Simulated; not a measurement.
# Br_i (9-fold void) in SrBr2 (Pnma), charge −1, part 2 of 2

Wanted: the geometry of Br_i (9-fold void) at charge −1 in SrBr2 (Pnma), and the states that it brings. We take a cell of 48 host atoms with 1 Br put in.

Plane-wave PAW DFT, PBEsol; relaxation and single points of a defect supercell at fixed charge in a uniform background.

So far: Starting point; Relaxing the atoms, PBEsol.

## 3. Single point

Level of this step: plane-wave PAW DFT, PBEsol; single point of a charged defect supercell on the structure relaxed with PBEsol.

This run also reports how far each state near the gap is spread.

qm1.point/input.yaml reads:

```yaml
crystal:
  checkpoint: "../qm1.relax.run"
  host: checkpoint
total_charge: -1
basis:
  ecutwfc: 420
  xc_grid: 2
hamiltonian:
  xc: pbesol
kpoints:
  mp_grid: { grid: [1, 1, 1] }
scf:
  occupations: { method: fermi_dirac, width: 0.01 }
  max_iter: 80
output:
  forces: true
  eigenvalues: true
  charged_corrections:
    epsilon: [3.26, 3.26, 3.29]
    static_epsilon: [6.43, 6.55, 6.35]
    defect_position: [0.560456, 0.60816, 0.297704]
  eigenstates: { localisation: true }
  populations: true
  band_densities: [{ bands: [v1, v1] }, { bands: [c1, c1] }]
  write_density: true
  write_potential: true
  volumetric_format: npy
  elf: true
checkpoint:
  read: "../qm1.relax.run"
  write: "../qm1.point.run"
  compress: false
  write_wavefunctions: false
  write_every: 100000
```

Started as:

```sh
$ dft run input.yaml --threads 4 --pin off --max-ram 6594MiB --backend cpu --events-out ev --progress --plain --runs-dir out
```

Numbers of over 12 decimals in the logs are rounded to 6 here.

Log:

```text
[...]
crystal.checkpoint: the structure is that of <dir>, a `relax` run, at its step 5: its result, under pbesol at a charge of -1 e; 49 atoms read, 0 with a starting moment; crystal.structure_sha256 for this input is
[...]
Crystal: 49 atoms, lattice volume = 1620.549 Å³
Basis set: ecut = 420 eV, 31671 PW (Γ), exchange–correlation on 200×200×200 points (8 copies of the dense FFT grid, shifted against one another)
Bands: 245, of which v1, the nominal top of the filled ones, is band 196 counted from 1 (195 counted from 0)
Symmetry: 1 space group operations
[...]
k-points: 1
[...]
Stability of the state it starts from, as read at its close in the unpolarized treatment: not read negative (Ritz values of 1 − χ₀K, real part plus size of imaginary part, from 1.0 to 2.0, by its mixing steps under no symmetry)
[...]
iter 1 solved again at ethr=2.23e-12 eV; its pass at ethr=3.10e-3 eV (dr2=8.72e-9 eV) is discarded
[...]
SCF iter   2: F=-146276.747945 eV  HF=-146276.747945 eV  |F-HF|=4.98e-9  |Δ(HF+E_count)|=   5.77e-6  Δρ=2.69e-7  dr2=2.44e-9  ethr=2.23e-12  ⟨swp⟩=9.0  Hψ=1625  notcnv=0
SCF 1 converged in 2 iterations: F = -146276.747945 eV  dr2 = 2.44e-9
[...]
SCF converged after 2 iterations
Free energy (F): -146276.747945 eV
[...]
Internal energy: -146276.747945 eV  (E = F + TS)
E sigma→0 (E₀):  -146276.747945 eV
Fermi energy:    5.506582 eV
[...]
--- Forces (eV/Å), atoms counted from 1 ---
  atom   1  Sr     0.00108104    -0.00027964    -0.00047132
  atom   2  Sr    -0.00168936    -0.00011675     0.00040267
  [... 3 atoms left out ...]
  atom   6  Sr     0.00432945     0.00151886     0.00317854
  [... 1 atom left out ...]
  atom   8  Sr     0.00454703    -0.00192122     0.00294211
  [... 3 atoms left out ...]
  atom  12  Sr    -0.00128131     0.00036140    -0.00931201
  [... 5 atoms left out ...]
  atom  18  Br     0.00043159     0.00130332    -0.00191070
  [... 1 atom left out ...]
  atom  20  Br     0.00010663    -0.00176631    -0.00070783
  [... 4 atoms left out ...]
  atom  25  Br    -0.00129425    -0.00038773    -0.00083634
  [... 10 atoms left out ...]
  atom  36  Br     0.00038272     0.00019461    -0.00227474
  [... 9 atoms left out ...]
  atom  46  Br    -0.00139803    -0.00074202     0.00333715
  [... 1 atom left out ...]
  atom  48  Br    -0.00061785     0.00083808     0.00323147
  atom  49  Br    -0.00030521     0.00077181     0.00504326
  max |Σ_I F_I| component: 5.62e-5 eV/Å
[...]
F Makov-Payne    = n/a  (the rows are of the electrons' constant alone; dft place-levels tells what screens the charge)
[...]
--- Band table (eV) ---
[...]
--- Löwdin populations: 49 sites ---
  site symbol       q [e]
     0     Sr      8.4244
     1     Sr      8.4243
  [... 3 atoms left out ...]
     5     Sr      8.4269
  [... 1 atom left out ...]
     7     Sr      8.4269
  [... 3 atoms left out ...]
    11     Sr      8.4187
  [... 5 atoms left out ...]
    17     Br      7.6623
  [... 1 atom left out ...]
    19     Br      7.6623
  [... 4 atoms left out ...]
    24     Br      7.6773
  [... 10 atoms left out ...]
    35     Br      7.6721
  [... 9 atoms left out ...]
    45     Br      7.6719
  [... 1 atom left out ...]
    47     Br      7.6719
    48     Br      7.6696
  spilling = 0.010088 (of n_electrons = 392.000000)
--- Band densities, each state counted as filled ---
  window                                       electrons  max residual (eV)  cut levels
  bands: [v1, v1]                               2.000000             1.4e-9           0
  bands: [c1, c1]                               2.000000             7.2e-5           0
```

It took 10 s on 4 threads of Arm Neoverse V1, shared host; peak memory 1.7 GiB.

States next to the filling edge at the first k-point, on the run's own zero (eigenstates.tsv). The participation number counts the atoms that a state is spread over, of 49; bands count from 0.

| spin | band | energy (eV) | occupation | participation | largest share on | share |
| --- | --- | --- | --- | --- | --- | --- |
| both | 190 | 2.842 | 2.00 | 9.2 | Br27 | 0.29 |
| both | 191 | 2.872 | 2.00 | 17.1 | Br30 | 0.11 |
| both | 192 | 2.995 | 2.00 | 22.4 | Br27 | 0.12 |
| both | 193 | 3.540 | 2.00 | 3.6 | Br49 | 0.50 |
| both | 194 | 3.571 | 2.00 | 3.7 | Br49 | 0.46 |
| both | 195 | 3.607 | 2.00 | 3.5 | Br49 | 0.49 |
| both | 196 | 7.405 | 0.00 | 47.8 | Br35 | 0.03 |
| both | 197 | 7.840 | 0.00 | 39.0 | Sr5 | 0.04 |
| both | 198 | 8.058 | 0.00 | 35.8 | Sr4 | 0.06 |
| both | 199 | 8.173 | 0.00 | 19.9 | Sr7 | 0.12 |
| both | 200 | 8.218 | 0.00 | 17.2 | Sr13 | 0.14 |

Under PBEsol at the zone centre alone, the highest filled state is spread over 3 of 49 atoms, and the lowest empty one, 3.80 eV above it, is spread over 48 of 49 atoms.

Valence electrons by atom (Löwdin), nearest atoms first, with the excess over far atoms of the same element, which can also hold differences between inequivalent host sites (the log counts sites from 0):

```csv
atom,distance from the centre (Å),electrons,excess
Br49,0.17,7.670,-0.006
Sr8,2.96,8.427,0.003
Sr6,2.96,8.427,0.003
Br20,3.30,7.662,-0.014
Br18,3.30,7.662,-0.014
Br48,3.39,7.672,-0.004
Br46,3.39,7.672,-0.004
Br25,3.41,7.677,0.001
```

Smooth density of the highest filled band in the ab plane at fractional z = 0.298, through the centre, with atoms of Sr and Br within 0.45 Å of it.

Values in units of 1e-2 Å⁻³, 13 rows by 16 columns, each cell a mean:
```
0.0 0.0 0.0 0.0 0.0 0.0 0.0 0.0 0.0 0.0 0.0 0.0 0.0 0.0 0.0 0.0
0.0 0.0 0.0 0.0 0.0 0.0 0.0 0.0 0.0 0.0 0.0 0.0 0.0 0.0 0.0 0.0
0.0 0.0 0.0 0.0 0.0 0.0 0.0 0.0 0.0 0.0 0.0 0.0 0.0 0.0 0.0 0.0
0.0 0.0 0.0 0.0 0.0 0.0 0.0 0.0 0.3 0.6 0.1 0.0 0.0 0.0 0.0 0.0
0.0 0.0 0.0 0.0 0.0 0.0 0.0 0.3 3.2 0.0 1.5 0.1 0.0 0.0 0.0 0.0
0.0 0.0 0.0 0.0 0.0 0.0 0.0 0.3 0.5 3.5 1.4 0.1 0.0 0.0 0.0 0.0
0.0 0.0 0.0 0.0 0.0 0.0 0.0 0.0 0.3 0.4 0.1 0.0 0.0 0.0 0.0 0.0
0.0 0.0 0.0 0.0 0.0 0.0 0.0 0.0 0.0 0.0 0.0 0.0 0.0 0.0 0.0 0.0
0.0 0.0 0.0 0.0 0.0 0.0 0.0 0.0 0.0 0.0 0.0 0.0 0.0 0.0 0.0 0.0
0.0 0.0 0.0 0.0 0.0 0.0 0.0 0.0 0.0 0.0 0.0 0.0 0.0 0.0 0.0 0.0
0.0 0.0 0.0 0.0 0.0 0.0 0.0 0.0 0.0 0.0 0.0 0.0 0.0 0.0 0.0 0.0
0.0 0.0 0.0 0.0 0.0 0.0 0.0 0.0 0.0 0.0 0.0 0.0 0.0 0.0 0.0 0.0
0.0 0.0 0.0 0.0 0.0 0.0 0.0 0.0 0.0 0.0 0.0 0.0 0.0 0.0 0.0 0.0
```
Columns run along a (14.4 Å), rows up along b (14.4 Å). Atoms in or near the plane, at fractional coordinates: Sr at (0.32, 0.36), Sr at (0.78, 0.83), Br at (0.06, 0.62), Br at (0.57, 0.13), Br at (0.31, 0.89), Br at (0.81, 0.38), Br at (0.57, 0.62).

Smooth density of the lowest empty band in the ab plane at fractional z = 0.298, through the centre, with atoms of Sr and Br within 0.45 Å of it.

Ten steps, logarithmic in the rise over the least value, from '0' (0.04 × 1e-3 Å⁻³) to '9' (6.35 × 1e-3 Å⁻³), each cell a mean:
```
44445667776433335778888776520135677777665
23104677654788844788888776433466766666642
54225676447878845788887776556666465356532
21356766347787456777777666667646998466531
45666666533334566666666666666457875677654
66666667777666665544455555554334467777666
55444567777655555433333222344455666666666
33565346654324665543201342013444444456655
67788524433357766542045544113321002456542
88997345556677766541255443023332345666535
67643566656667666542023311234556666666532
55666654323566666554322233456677766666665
88777641013567666655443345567776533246778
88876542346665434555421245677654788725788
88776655666557873454200146776457789736788
77766666765699855654101456665268897457777
66666667764566567765444566665334534666666
45666667766566777766555666666666666665434
45666667766666666666654444567776555553223
56666776654322456665434553367653324554445
66677776531210466664477786356533356666556
67777776531124667652799984466656677766666
67777776655566777652577535666666677766666
66667766677766666766556666654345667776666
```
Columns run along a (14.4 Å), rows up along b (14.4 Å). Atoms in or near the plane, at fractional coordinates: Sr at (0.32, 0.36), Sr at (0.78, 0.83), Br at (0.06, 0.62), Br at (0.57, 0.13), Br at (0.31, 0.89), Br at (0.81, 0.38), Br at (0.57, 0.62).

Electrostatic potential energy in the ab plane at fractional z = 0.298, through the centre, with atoms of Sr and Br within 0.45 Å of it. With pseudopotentials it is smooth inside the atoms' cores, unlike the true potential.

Values in eV, 13 rows by 16 columns, each cell a mean:
```
  6   5   4   5  -5 -12   7   8   8   9   7   5   6   5   7   9
  0   6   8   0 -56 -31   7   8   9   9   8   3 -28 -27   3   5
  9  10   9   5  -3   5   8   8  10  10   7 -14 -55 -20   6   8
  9   5   8   4  -4   1   6   8   9   6   6   3   1   6   9  10
-34 -43   3  -5 -15   2   8   9 -16 -51  -4   8   5   6   9   7
-28  -8   7   3   4   8   9   8 -22 -21   5   6   6   8   9   3
  8   9   7   5   7   6   6   8   8   7   4   5   7   7   8   8
  8   9   8   6  -3 -32 -10   6   6   6   7   6 -28 -34   6   8
  9  10   9   4 -35 -53  -6   6   5   8   9   1 -38 -12   8   9
  9  10   9   6  -1   2   8   9  10   9   9   7   3   4   7   7
 10  10   9   8   6   6   9   9  -6 -20   4  -1 -17  -1   6   8
  9   9   8   6   3   7   9   4 -50 -33   5  -2  -4   5   9  10
  9   7   4   4   7   8   8   7   2   7   8   5   7   9   9   9
```
Columns run along a (14.4 Å; values clipped at the 3rd and 97th percentile), rows up along b (14.4 Å). Atoms in or near the plane, at fractional coordinates: Sr at (0.32, 0.36), Sr at (0.78, 0.83), Br at (0.06, 0.62), Br at (0.57, 0.13), Br at (0.31, 0.89), Br at (0.81, 0.38), Br at (0.57, 0.62).

## 4. Results

* charge: −1
* total moment: none, the run has no spin polarisation
* energy gained in the first finished relaxation of this state as set up: 1.42 eV, from the start as set up
* largest displacement from the places given at the start: 0.37 Å
* neighbours of Br49: Sr 2.98, Sr 2.98, Sr 3.26, Br 3.29, Br 3.29, Br 3.41, Br 3.41, Br 3.41, Br 3.43 Å
* highest filled state at the first k-point: spread over 3 of 49 atoms
* lowest empty state at the first k-point: 3.80 eV above it, spread over 48 of 49 atoms

In words: At charge −1 the cell relaxes by 1.42 eV from its start (a figure that depends in part on that start) in its first finished relaxation; after the last one (PBEsol) atoms stand up to 0.37 Å from the places given at the start; at the first k-point the highest filled state is spread over 3 of 49 atoms and the lowest empty one lies 3.80 eV above it. The energy fell by 1.425 eV from the randomly displaced start; against the sites as typed, Sr12 ends farthest off, by 0.37 Å, once the mean shift is taken out. Keep in mind: sampling at the zone centre alone can move energies of charged and open-shell states by tenths of an eV or more in cells of this size; PBEsol makes the gap too small and tends to spread out bound carriers.

[Logs are printed without paths, hosts, clocks, repeated set-up lines and the standing remarks that a program may print on its own settings, such as how far it seeks lower states.]

[Hosts, paths, dates, database ids (printed as entryN), source tags and the programs' standing remarks are cut or masked in the printed files.]

[A defect's name tells the site on which it was built; relaxed atoms can leave that site.]

[For some hosts the program warned that the k-mesh of the response run may be too coarse for force constants and the static dielectric constant; such warnings are not shown here.]
